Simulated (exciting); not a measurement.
Two BSE runs for the S L₂,₃ edge of Ag3SI, space group R3. Run A: exciting, all-electron LAPW+lo, LDA, exchange and screened direct term (singlet BSE), 2×2×2 shifted k points, 39 conduction bands, |G+q| up to 3 bohr⁻¹ (2.5 in the exchange term), full RPA screening with nempty = 71, Lorentzian half width 0.45 eV. Run B differs in one setting: k mesh, kernel cutoff, basis, band set, screening or width.

Energy from the Kohn–Sham onset, core level to the lowest empty state found on the meshes used; one zero for both, scaled to A's maximum:

| E (eV) | A | B |
| --- | --- | --- |
| -3.5 | 0.01 | 0.00 |
| -3.0 | 0.01 | 0.00 |
| -2.5 | 0.02 | 0.00 |
| -2.0 | 0.02 | 0.00 |
| -1.5 | 0.02 | 0.01 |
| -1.0 | 0.03 | 0.01 |
| -0.5 | 0.05 | 0.01 |
| 0.0 | 0.10 | 0.03 |
| 0.5 | 0.21 | 0.54 |
| 1.0 | 0.18 | 0.10 |
| 1.5 | 0.21 | 0.23 |
| 2.0 | 0.24 | 0.25 |
| 2.5 | 0.22 | 0.24 |
| 3.0 | 0.21 | 0.16 |
| 3.5 | 0.22 | 0.22 |
| 4.0 | 0.23 | 0.19 |
| 4.5 | 0.24 | 0.20 |
| 5.0 | 0.25 | 0.23 |
| 5.5 | 0.26 | 0.22 |
| 6.0 | 0.27 | 0.22 |
| 6.5 | 0.34 | 0.35 |
| 7.0 | 0.45 | 0.53 |
| 7.5 | 0.54 | 0.61 |
| 8.0 | 0.64 | 0.77 |
| 8.5 | 0.68 | 0.52 |
| 9.0 | 0.70 | 0.69 |
| 9.5 | 0.71 | 0.54 |
| 10.0 | 0.86 | 1.23 |
| 10.5 | 0.80 | 0.77 |
| 11.0 | 0.81 | 0.70 |
| 11.5 | 0.97 | 1.20 |
| 12.0 | 0.93 | 0.99 |
| 12.5 | 0.79 | 0.62 |
| 13.0 | 0.79 | 0.84 |
| 13.5 | 0.74 | 0.84 |
| 14.0 | 0.69 | 0.62 |
| 14.5 | 0.76 | 0.74 |
| 15.0 | 0.77 | 0.65 |
| 15.5 | 0.76 | 0.57 |
| 16.0 | 0.88 | 1.36 |
| 16.5 | 0.81 | 0.85 |
| 17.0 | 0.79 | 0.85 |
| 17.5 | 0.75 | 0.80 |
| 18.0 | 0.63 | 0.54 |
| 18.5 | 0.63 | 0.72 |
| 19.0 | 0.54 | 0.43 |
| 19.5 | 0.53 | 0.42 |
| 20.0 | 0.57 | 0.67 |

Q: Which is the likeliest?

The half width (eV) from 0.45 to 0.11. Against run A the r.m.s. difference is 21 %. The highest maximum lies at 11.8 eV (1.50), against 11.7 eV (1.00). Only the width of each line changes; the area stays. A table step wider than the lines misses their tops. Other settings could leave a like mark; this is the change that was made.

Wall times in the study that this comes from, which may hold more runs than are used here (exciting, LDA, LAPW, Ag3SI, 5 atoms), on shared hosts:

| run | k-mesh | empty bands | hardware | runs | wall time |
| --- | --- | --- | --- | --- | --- |
| SCF | 3×3×3 | – | 4 MPI ranks of Arm Neoverse V1 | 2 | 50 to 56 s each |
| core-level BSE | 2×2×2 | 39 | 4 MPI ranks of Arm Neoverse V1 | 1 | 5.9 min |
| core-level BSE, from stored matrix elements | 2×2×2 | 39 | 4 threads of Arm Neoverse V1 | 1 | 6 s |

Each time is that of one step. Some steps read the files of earlier runs, which need not all be listed here.

[Hosts, paths, dates, database ids (printed as entryN), source tags and the programs' standing remarks are cut or masked in the printed files.]
